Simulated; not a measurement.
# Optical spectrum of BeH2O2 (model structure), level by level, part 2 of 2

How far do the settings move the optical read-outs of BeH2O2 (model structure)? The structure is a model built here, which may or may not match a known phase.

DFT, PBE, plane-wave PAW, default files, scalar-relativistic, independent-particle optical response without local fields.

So far. Step 4 (Spin-orbit coupling): The static polarisability stays at 0.774 Å, the least direct gap goes from 2.53 to 2.51 eV and the onset hardly moves (2.526 to 2.522 eV), at 5.3 times the base run's time. Step 5 (Biaxial strain, x +6.0 %, y +6.0 %): The static polarisability goes from 0.774 to 0.768 Å, the least direct gap goes from 2.53 to 3.06 eV and the onset goes from 2.53 to 3.06 eV, at about the same cost.

## 6. A changed input

In this try the input is made faulty on purpose, to show what that does.

File input.yaml:

```yaml
crystal:
  lattice:
    - [2.7658638927, -0.005215965, 0.0]
    - [1.387588221, 2.3926197375, 0.0]
    - [0.0, 0.0, 18.76]
  atoms:
    - { symbol: O, position: [-0.0369737388, 0.028441555, 0.5489856516] }
    - { symbol: O, position: [0.629712657, 0.6951279508, 0.4510143484] }
    - { symbol: Be, position: [0.2964858057, 0.3616684063, 0.5] }
    - { symbol: H, position: [0.9628686688, 0.0285520747, 0.6003413084] }
    - { symbol: H, position: [0.6296021373, 0.6952855432, 0.3996586916] }
kpoints:
  mp_grid: { grid: [11, 11, 1] }
scf:
  occupations: { method: fixed }
  max_iter: 2
  convergence: { accept_max_iter: true }
hamiltonian:
  xc: pbe
  pseudopotentials: { kind: paw }
output:
  optics:
    e_range: [0, 12]
    de: 0.05
    sigma: 0.1
    nscf_kmesh: { grid: [16, 16, 1] }
    bands: { spectra_wanted_up_to: 12 }
```

On the command line:

```
> dft run input.yaml --threads 4 --pin off --max-ram 8192MiB --backend cpu --events-out ev --progress --plain --runs-dir out
```

Numbers of over 12 decimals in the logs are rounded to 6 here.

Log:

```text
Warning: scf.convergence.dr2_threshold = 1e-7 eV is looser than 1e-11 eV, the default for `output.optics` on PAW and all-electron files, and scf.convergence.accept_max_iter lets an SCF close with it unmet: empty levels that such a close leaves unsettled move lines of the spectra; remove scf.convergence.accept_max_iter, and set scf.convergence.dr2_threshold to the tightest value that every SCF of the run reaches
settings of this run that can trade accuracy for cost: scf.convergence.accept_max_iter: true. Do not mix this run's numbers with those of runs without the same settings; the input reference describes each key
Engine: dft, x86_64-unknown-linux-gnu
Pseudopotentials: kind: paw
Pseudopotential: O, paw, valence charge 6, recommended cutoff 420 eV (normal), O.paw
Pseudopotential: Be, paw, valence charge 2, recommended cutoff 420 eV (normal), Be.paw
Pseudopotential: H, paw, valence charge 1, recommended cutoff 420 eV (normal), H.paw
Functional definition: PBE
  parameter kappa = 0.804
  parameter beta = 0.066725
  exchange = pbe_x(kappa = kappa, mu = beta*pi^2/3)
  correlation = pbe_c(beta = beta)
Crystal: 5 atoms, lattice volume = 124.283 Å³
Basis set: ecut = 420 eV, 2439 PW (Γ)
Bands: 13, of which v1, the nominal top of the filled ones, is band 8 counted from 1 (7 counted from 0)
Symmetry: 2 space group operations
Space group: C2 (ITA 5), of the structure as read, at distance tolerance 5.0e-5 Å
k-points: 36 of 121 (time reversal used)
Non-local potential: O, projectors of the file, l = 0: 2, l = 1: 2, l = 2: 1
Non-local potential: Be, projectors of the file, l = 0: 2, l = 1: 2, l = 2: 1
Non-local potential: H, projectors of the file, l = 0: 2, l = 1: 1
PAW form: soft (Blöchl's): semilocal exchange-correlation on the pseudo side does not see the compensation charge
PAW one-centre angular grid: O, 110 points (default); XC on 64 Gauss nodes
PAW one-centre angular grid: Be, 110 points (default); XC on 64 Gauss nodes
PAW one-centre angular grid: H, 110 points (default); XC on 64 Gauss nodes
Initial density: superposition of atomic densities (neutral atoms: chi_scale 0, normalization atom), corrected by the library's trained network
Initial wavefunctions: pseudopotential atomic-orbital guess
Functional: x = pbe(κ = 0.804, μ = 0.219515), c = pbe(β = 0.066725)
SCF iter   1: F=—  HF=-1261.618063 eV  |F-HF|=—  |Δ(HF+E_count)|=         —  Δρ=1.47e-3  dr2=5.83e-3  ethr=1.77e-3  ⟨swp⟩=9.0  Hψ=5961  notcnv=0
preconditioner: auto → none  [insulator: Δε(μ)=2.640 eV  Ē_g=14.268 eV  n_scr=10 (ndim 8)  ℏωp=13.3 eV  f_vac=0.692  ε∞_Penn≈1.9]
SCF iter   2: F=-1261.615335 eV  HF=-1261.617020 eV  |F-HF|=1.68e-3  |Δ(HF+E_count)|=   1.04e-3  Δρ=1.38e-3  dr2=1.75e-3  ethr=3.65e-5  ⟨swp⟩=6.1  Hψ=3282  notcnv=0
stopped at the declared iteration budget: scf.max_iter = 2 spent with dr2 = 1.8e-3 eV against the standard gate 1.0e-7 eV (scf.convergence.accept_max_iter; the run is reported unconverged — every observable carries the unconverged density's error)
SCF 1 stopped at its iteration budget after 2 iterations (unconverged): F = -1261.615335 eV  dr2 = 1.75e-3
  greatest PAW one-centre occupation: 0.864 electrons in one spin orbital (limit 2), on the O atom at site 1 (counted from 0), in its partial waves of l = 0
NSCF: frozen V_eff on 73 k-points
NSCF: frozen V_eff on 1 k-points
[...]
output.optics: what the bands over the 28 summed would add to eps1, eps2 and the energy-loss function is held between a lower and an upper bound (9 Lanczos steps). eps1, eps2 and their loss function (loss_summed_bands) are given on every row as the summed bands alone make them. Along an axis, on a row where the two bounds hold the loss function to about 1 % of the greater of itself and 0.5 % of |1/eps|, its cell (loss_completed) is given, with the completed eps1 and eps2 that it is formed of (a cell that is left empty reads nan in the table and null in the record). The two bounds hold it so along every axis on all 241 rows up to 12.000 eV. [rest of the remark cut]
SCF stopped at the declared iteration budget after 2 iterations (unconverged)
Free energy (F): -1261.615335 eV
Harris-Foulkes:  -1261.617020 eV  (|F-HF|=1.68e-3)
Internal energy: -1261.615335 eV  (E = F + TS)
E sigma→0 (E₀):  -1261.615335 eV
Fermi energy:    -1.740955 eV
--- Per-component energies (eV) ---
  E_band       = -141.165880
  E_kinetic    = 401.072086
  E_local      = -7737.433778  (includes V_loc(G=0)·N_el)
  E_nonlocal   = 103.552778
  E_hartree    = 3698.600299
  E_xc         = -185.010204
  E_vxc        = -231.975436  (∫ρ·V_xc dr)
  E_paw        = -377.659647  (= ΣΔE_a)
  E_vpaw       = -75.326669  (= ΣTr[D̂ρ^β])
  E_aug_tail   = 0.002364  (compensation charges beyond the density's cutoff)
  E_ewald      = 2835.260767
  E_smearing   = -0.000000  (= −TS)
  E_closure    = -0.000000  (closes the sum)
  Σ components = -1261.615335   (vs F -1261.615335, Δ=0.00e0)
--- Band table (eV; the first three rows and the last of 36) ---
  k-point 0: bands = [... 4 lower, -2.1947, -2.1944, -1.8516, -1.8515, 0.7127, 1.1108, 1.8538, 2.8428, ... 1 higher]
  k-point 1: bands = [... 4 lower, -2.7324, -2.4321, -2.1052, -1.7681, 0.9559, 1.2939, 2.0739, 3.0468, ... 1 higher]
  k-point 2: bands = [... 4 lower, -3.7593, -2.8663, -2.8584, -1.7411, 1.6004, 1.8354, 2.7237, 3.6542, ... 1 higher]
  k-point 35: bands = [... 4 lower, -5.2524, -5.0007, -3.8970, -2.2513, 5.9299, 6.3213, 7.1251, 7.2703, ... 1 higher]
settings of this run that can trade accuracy for cost: scf.convergence.accept_max_iter: true. Do not mix this run's numbers with those of runs without the same settings; the input reference describes each key
```

It took 9.6 s on 4 threads of Intel Xeon Platinum 8488C (Sapphire Rapids), shared host; peak memory 0.84 GiB.

No converged result was reached; the numbers in the log don't describe the system.

The fault put into the input: a ground state stopped after two or three iterations (scf.convergence = {"accept_max_iter": true}).

The base run's input doesn't have this fault.

## 7. Functional PBEsol

The cell stays as it is, so only the potential changes with the functional.

This step: DFT, PBEsol, plane-wave PAW, default files, scalar-relativistic, independent-particle optical response without local fields.

Edit input.yaml of step 6 so:

```diff
@@ -15,6 +15,4 @@
   occupations: { method: fixed }
-  max_iter: 2
-  convergence: { accept_max_iter: true }
 hamiltonian:
-  xc: pbe
+  xc: pbesol
   pseudopotentials: { kind: paw }
```

Log:

```text
[...]
Crystal: 5 atoms, lattice volume = 124.283 Å³
Basis set: ecut = 420 eV, 2439 PW (Γ)
Bands: 13, of which v1, the nominal top of the filled ones, is band 8 counted from 1 (7 counted from 0)
[...]
k-points: 36 of 121 (time reversal used)
[...]
SCF 1 converged in 9 iterations: F = -1245.710115 eV  dr2 = 4.53e-13
[...]
SCF converged after 9 iterations
Free energy (F): -1245.710115 eV
[...]
Fermi energy:    -1.745150 eV
[...]
(head of the table of spectra)
# eps_inf(xx yy zz) = 1.529926 1.529908 1.617438
# eps_inf_bands = all
# eps_inf_summed_bands(xx yy zz) = 1.470542 1.470524 1.563664
# eps_inf_completed(xx yy zz) = 1.529926 1.529908 1.617438
# k_sum = mesh_cells
# eps2_relative_error = 0.0016
# eps_inf_relative_error = 0.0058
# f_sum_n_eff(xx yy zz) = 7.156800 7.156742 8.572059 of n_electrons = 16.000000
# f_sum_n_eff_momentum_only(xx yy zz) = 7.750492 7.751910 9.258859
# n_bands = 28
# n_bands_set_by = photon_energy
# valid_up_to_ev = 16.304353
# evaluated_top_ev = 42.400000
# all_electron_strengths = true
# band_completion = completed
# lanczos_steps = 9
# wanted_up_to_ev = 12.000000
# change_inside_cells = 0.0006 (estimated)
```

Wall time 9.7 s (4 threads); peak memory 0.84 GiB.

Numbers from this step:

| Quantity | Value |
| --- | --- |
| static polarisability along x | 0.7911 Å |
| onset (0.5 % absorbance, or the direct gap if higher) | 2.583 eV |
| strongest absorbance peak | 11.31 eV |
| peak absorbance | 7.125 % |
| least direct gap on the mesh | 2.583 eV |
| bands summed | 28 |
| spectra valid up to | 16.30 eV |
| program's estimate of the k-sum error in Im epsilon | 0.16 % |
| electrons in the f-sum | 7.157 |

The runs together. Table of absorbance of the free sheet by photon energy; read off at these points:

```
photon energy (eV)  base run (%)  functional PBEsol (%)
              2.00             0                      0
              2.50         0.389                  0.145
              3.00         0.535                  0.561
              3.50         0.446                  0.484
              4.00         0.491                  0.529
              4.50         0.394                  0.425
              5.00         0.407                  0.441
              5.50         0.435                  0.476
              6.00         0.771                  0.813
              6.50         0.703                  0.744
              7.00         0.703                  0.744
              7.50          1.01                   1.07
              8.00          1.17                   1.29
              8.50          1.29                   1.52
              9.00          1.70                   1.95
              9.50          3.64                   4.08
             10.00          4.05                   4.15
             10.50          4.03                   4.16
             11.00          4.49                   4.68
             11.30          6.69                   7.12
             11.35          6.85                   7.02
             11.50          6.41                   6.45
             12.00          6.74                   6.60
```

The static polarisability goes from 0.774 to 0.791 Å, the least direct gap goes from 2.53 to 2.58 eV and the onset goes from 2.53 to 2.58 eV, at about the same cost.

## 8. Uniaxial strain, x +6.0 %

This step: DFT, PBE, plane-wave PAW, default files, scalar-relativistic, independent-particle optical response without local fields.

Edit input.yaml of step 7 so:

```diff
@@ -2,4 +2,4 @@
   lattice:
-    - [2.7658638927, -0.005215965, 0.0]
-    - [1.387588221, 2.3926197375, 0.0]
+    - [2.9318157262, -0.005215965, 0.0]
+    - [1.4708435142, 2.3926197375, 0.0]
     - [0.0, 0.0, 18.76]
@@ -16,3 +16,3 @@
 hamiltonian:
-  xc: pbesol
+  xc: pbe
   pseudopotentials: { kind: paw }
@@ -23,3 +23,3 @@
     sigma: 0.1
-    nscf_kmesh: { grid: [16, 16, 1] }
+    nscf_kmesh: { grid: [14, 16, 1] }
     bands: { spectra_wanted_up_to: 12 }
```

Log:

```text
[...]
Crystal: 5 atoms, lattice volume = 131.740 Å³
Basis set: ecut = 420 eV, 2579 PW (Γ)
Bands: 13, of which v1, the nominal top of the filled ones, is band 8 counted from 1 (7 counted from 0)
[...]
k-points: 61 of 121 (time reversal used)
[...]
SCF 1 converged in 10 iterations: F = -1261.542849 eV  dr2 = 1.00e-12
[...]
SCF converged after 10 iterations
Free energy (F): -1261.542849 eV
[...]
Fermi energy:    -2.068582 eV
[...]
(head of the table of spectra)
# eps_inf(xx yy zz) = 1.523680 1.507155 1.582913
# eps_inf_bands = all
# eps_inf_summed_bands(xx yy zz) = 1.466518 1.448721 1.529953
# eps_inf_completed(xx yy zz) = 1.523680 1.507155 1.582913
# k_sum = mesh_cells
# eps2_relative_error = 0.0021
# eps_inf_relative_error = 0.0059
# f_sum_n_eff(xx yy zz) = 6.971062 6.982540 8.412155 of n_electrons = 16.000000
# f_sum_n_eff_momentum_only(xx yy zz) = 7.614314 7.584159 9.114435
# n_bands = 29
# n_bands_set_by = photon_energy
# valid_up_to_ev = 16.499350
# evaluated_top_ev = 43.800000
# all_electron_strengths = true
# band_completion = completed
# lanczos_steps = 9
# wanted_up_to_ev = 12.000000
# change_inside_cells = 0.0007 (estimated)
```

Run time: 16 s. Hardware: 4 threads; peak memory 1 GiB.

Read-outs, printed or worked out from the files:

```
static polarisability along x                         : 0.7818 Å
onset (0.5 % absorbance, or the direct gap if higher) : 2.858 eV
least direct gap on the mesh                          : 2.726 eV
bands summed                                          : 29
spectra valid up to                                   : 16.50 eV
program's estimate of the k-sum error in Im epsilon   : 0.21 %
electrons in the f-sum                                : 6.971
```

The atoms keep their fractional positions in the strained cell; they aren't relaxed.

The static polarisability goes from 0.774 to 0.782 Å, the least direct gap goes from 2.53 to 2.73 eV and the onset goes from 2.53 to 2.86 eV, at 1.5 times the base run's time.

## 9. Cost and result

Missteps, static runs and runs along another axis are left out of this table.

Times are for 4 threads of Intel Xeon Platinum 8488C (Sapphire Rapids), shared host. Results by setting:

```
no.                                 run  least direct gap on the mesh (eV)  onset (0.5 % absorbance, or the direct gap if higher) (eV)  static polarisability along x (Å)   time  memory (GiB)
  1                            spectrum                              2.526                                                       2.526                             0.7737   10 s          0.84
  2                 spin-orbit coupling                              2.514                                                       2.522                             0.7737   55 s           1.7
  3  biaxial strain, x +6.0 %, y +6.0 %                              3.063                                                       3.063                             0.7678  9.5 s          0.83
  4                   functional PBEsol                              2.583                                                       2.583                             0.7911  9.7 s          0.84
  5           uniaxial strain, x +6.0 %                              2.726                                                       2.858                             0.7818   16 s           1.0
```

## 10. Results

```json
{
 "static polarisability along x": "0.774 Å",
 "onset (0.5 % absorbance, or the direct gap if higher)": "2.53 eV",
 "strongest absorbance peak": "11.4 eV",
 "peak absorbance": "6.85 %"
}
```

What this shows: The static polarisability, missteps apart, moves most in “functional PBEsol” (+2 %) and “uniaxial strain, x +6.0 %” (+1 %). It changes by under 1 % in “biaxial strain, x +6.0 %, y +6.0 %” and “spin-orbit coupling”. In the base run the highest peak of the absorbance is 6.9 % of normally incident light, at 11.35 eV (E ∥ x, up to 12 eV). Across the runs of step 9 the least direct gap on the mesh runs from 2.51 eV (spin-orbit coupling) to 3.06 eV (biaxial strain, x +6.0 %, y +6.0 %), while the wall time spans a factor of 5.7. Excitons and phonon-assisted transitions are missing, and so are local fields; PBE gaps are as a rule too small, which pulls the onset down and the polarisability up. In the base run ε includes the program's bounded estimate of what the bands above those summed add. In the base run the cell is 18.8 Å high, and the in-plane polarisability is (ε − 1) times that height over 4π; a run in another cell uses its own height.

[Logs are printed without paths, hosts, clocks, repeated set-up lines and the standing remarks that a program may print on its own settings, such as how far it seeks lower states.]

[Hosts, paths, dates, database ids (printed as entryN), source tags and the programs' standing remarks are cut or masked in the printed files.]
